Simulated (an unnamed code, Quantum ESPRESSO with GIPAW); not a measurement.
# From a shielding tensor to span, skew and asymmetry: 17O in SnO2 (Cassiterite)

A GIPAW calculation (PBE, plane-wave PAW, Quantum ESPRESSO with GIPAW in a patched development version; no macroscopic shape term) gives this shielding tensor, in ppm and Cartesian axes, for one O site of SnO2 (Cassiterite) (atom 3; bound to Sn3; site symmetry m2m):

```
    111.93      -47.99        0.00
    -47.99      111.93        0.00
      0.00        0.00      128.46
```

The cell is the P4_2/mnm form of a database entry, atoms relaxed, static and at 0 K, with no spin-orbit coupling beside its heavy atoms.

**Task.** Find the isotropic shielding, the principal values, span and skew, and the reduced anisotropy and asymmetry.

1. The isotropic value is a third of the trace: (111.93 + 111.93 + 128.46) / 3 = 117.4 ppm.

2. Line positions depend to first order on the symmetric part alone, (σ + σᵀ)/2, which here differs from the tensor by rounding at most. Less the isotropic value it is

```
     -5.51      -47.99        0.00
    -47.99       -5.51        0.00
      0.00        0.00       11.02
```

3. For this traceless matrix D, let p = tr(D²)/6 = 798.0 and q = det(D)/2 = -12522. With φ = arccos(q / p^(3/2)) / 3 = 41.25°, the eigenvalues are 2√p cos(φ + 120°·m): 42.5, 11.0 and -53.5. So σ11 = 63.9, σ22 = 128.5 and σ33 = 159.9 ppm.

4. Span Ω = σ33 − σ11 = 96.0 ppm. Skew κ = 3(σ_iso − σ22)/Ω = -0.34.

5. In the Haeberlen order, zz is the value farthest from σ_iso (63.9), yy the nearest (128.5). The reduced anisotropy is σ_zz − σ_iso = -53.5 ppm and η = (σ_yy − σ_xx)/(σ_zz − σ_iso) = 0.59.

6. From the shielding alone, a static powder pattern of a rigid site is 96.0 ppm wide, with its peak 31.5 ppm from the most shielded edge; the quadrupolar coupling of this nucleus reshapes it and can swamp it.

Wall times in the study that this comes from, which may hold more runs than are used here (PBE, SnO2, 6 atoms, k-mesh 9×9×14, cutoff 55 Ry), all on 4 MPI ranks of Arm Neoverse V1, shared host:

| program | run | wall time |
| --- | --- | --- |
| Quantum ESPRESSO's pw.x | SCF | 2 min |
| Quantum ESPRESSO's gipaw.x | NMR shieldings | 26 min |

Each time is that of one step. Some steps read the files of earlier runs, which need not all be listed here.

[Banner, clock, file and message-heading lines were taken out of the pw.x and gipaw.x logs.]

[Logs are printed without paths, hosts, clocks, repeated set-up lines and the standing remarks that a program may print on its own settings, such as how far it seeks lower states.]

[Hosts, paths, dates, database ids (printed as entryN), source tags and the programs' standing remarks are cut or masked in the printed files.]

[This study's Quantum ESPRESSO runs used a patched development version (8.0dev).]
